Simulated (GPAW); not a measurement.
```
! title: Angle-resolved view of monolayer T-PtS2
! method: DFT, PBEsol, PAW datasets of GPAW, plane waves, scalar-relativistic
! program: GPAW 26.7.0
! settings of one run: cutoff 420 eV, 12×12×1 k-mesh, Fermi-Dirac occupations, smearing width 0.02 eV, gpaw pw, DOS method Gaussian, spectral half width 0.1 eV, supercell matrix ([1, 0, 0], [0, 1, 0], [0, 0, 1]), primitive lattice ([3.5432, 0.0, 0.0], [-1.7716, 3.068501, 0.0], [0.0, 0.0, 17.287615]) Å, weights of the smooth orbitals' Fourier coefficients, renormalised
! cost: 2 runs, 2.7 min in all on 2 MPI ranks of Intel Xeon at 2.80GHz (Skylake/Cascade Lake), shared host (the runs of this entry)
! notes: Spin–orbit coupling is left out, which matters for the heavy atoms here. The affinity uses the Kohn–Sham gap, which is too small, so the true affinity is lower and the true ionisation potential usually higher.
! ionisation potential: 6.35 eV
! electron affinity (Kohn–Sham): 4.60 eV
CELL_PARAMETERS angstrom
3.54320 0.00000 0.00000
-1.77160 3.06850 0.00000
0.00000 0.00000 17.28761
ATOMIC_POSITIONS crystal
S 0.33333 0.66666 0.57018
Pt 0.00000 0.00000 0.50000
S 0.66667 0.33334 0.42982
```

[Logs are printed without paths, hosts, clocks, repeated set-up lines and the standing remarks that a program may print on its own settings, such as how far it seeks lower states.]

[Hosts, paths, dates, database ids (printed as entryN), source tags and the programs' standing remarks are cut or masked in the printed files.]

[Maps of the electrostatic potential energy from the unnamed code leave out the sawtooth potential of an applied field or a dipole correction, so their vacuum need not be flat; work functions include it.]
